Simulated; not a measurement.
# ZnS (F-43m): optical mode 1 T2, singlet against strain, fitted and tested on a withheld row

The database entry behind the starting cell differs from later determinations by our own check (about 0.1 % short), so it need not match the best structure at ambient conditions.

System: ZnS (F-43m), 1 S and 1 Zn in the cell. From the study “ZnS (F-43m) under biaxial strain in the (001) plane”.

Method: DFT PBE, scalar-relativistic, plane waves, PAW; PAW set soft_1. Settings shared by all rows: cutoff 420 eV. These are harmonic frequencies at zero temperature: anharmonic shifts, linewidths and thermal expansion are left out. Only the zone centre was solved, so an instability at another wavevector cannot show here.

Without the LO-TO term; optical modes are counted from below at rest and tracked from member to member by their patterns, and modes that stay within 0.3 cm⁻¹ of each other stand once; labels, where given, are those at rest; the edges not held and the atoms are relaxed in each cell.

Results; the value marked ? is withheld:

```tsv
strain (%)	optical mode 1 T2, singlet (cm⁻¹)
-4	283.61
-3	277.46
-2	?
-1	265.72
0	260.14
1	254.85
2	249.77
3	244.90
4	240.25
```

**Question.** Choose a law, fit it, and give the withheld optical mode 1 T2, singlet (strain = -2 %).

**Law.** A mode that keeps its pattern shifts smoothly with strain, linearly at first; a cubic holds the slope and its change. In symbols, ω = c0 + c1 x + c2 x² + c3 x³, x in %, with optical mode 1 T2, singlet in cm⁻¹.

**Fit.** Least squares on 8 rows gives c0 = 260.17, c1 = -5.4312, c2 = 0.1106 and c3 = 6.7880e-4.

```tsv
strain (%)	computed	fit	computed − fit
-4	283.61	283.621	-0.011
-3	277.46	277.441	0.019
-1	265.72	265.711	0.009
0	260.14	260.170	-0.030
1	254.85	254.850	0.000
2	249.77	249.755	0.015
3	244.90	244.890	0.010
4	240.25	240.258	-0.008
```

At zero strain the mode shifts by -5.43 cm⁻¹, or -2.09 %, for each percent of strain.

**Prediction.** At strain = -2 % the law predicts 271.469 cm⁻¹. The computed value is 271.48 cm⁻¹, 0.011 above the prediction (under 0.1 % of it). The row lies between fitted rows, so this is an interpolation. The miss is smaller than the rms residual of the fit, 0.015.

Wall times in the study that this comes from, which may hold more runs than are used here (PBE, ZnS, 2 atoms, cutoff 420 eV), all on 4 threads of Arm Neoverse V1, shared host:

| run | k-mesh | runs | wall time |
| --- | --- | --- | --- |
| cell relaxation | 10×10×10 | 1 | 3.9 s |
| cell relaxation | 12×12×12 | 9 | 5.2 to 13 s each |
| DFPT phonons | 12×12×12 | 9 | 35 s to 2.2 min each |

[Logs are printed without paths, hosts, clocks, repeated set-up lines and the standing remarks that a program may print on its own settings, such as how far it seeks lower states.]

[Hosts, paths, dates, database ids (printed as entryN), source tags and the programs' standing remarks are cut or masked in the printed files.]
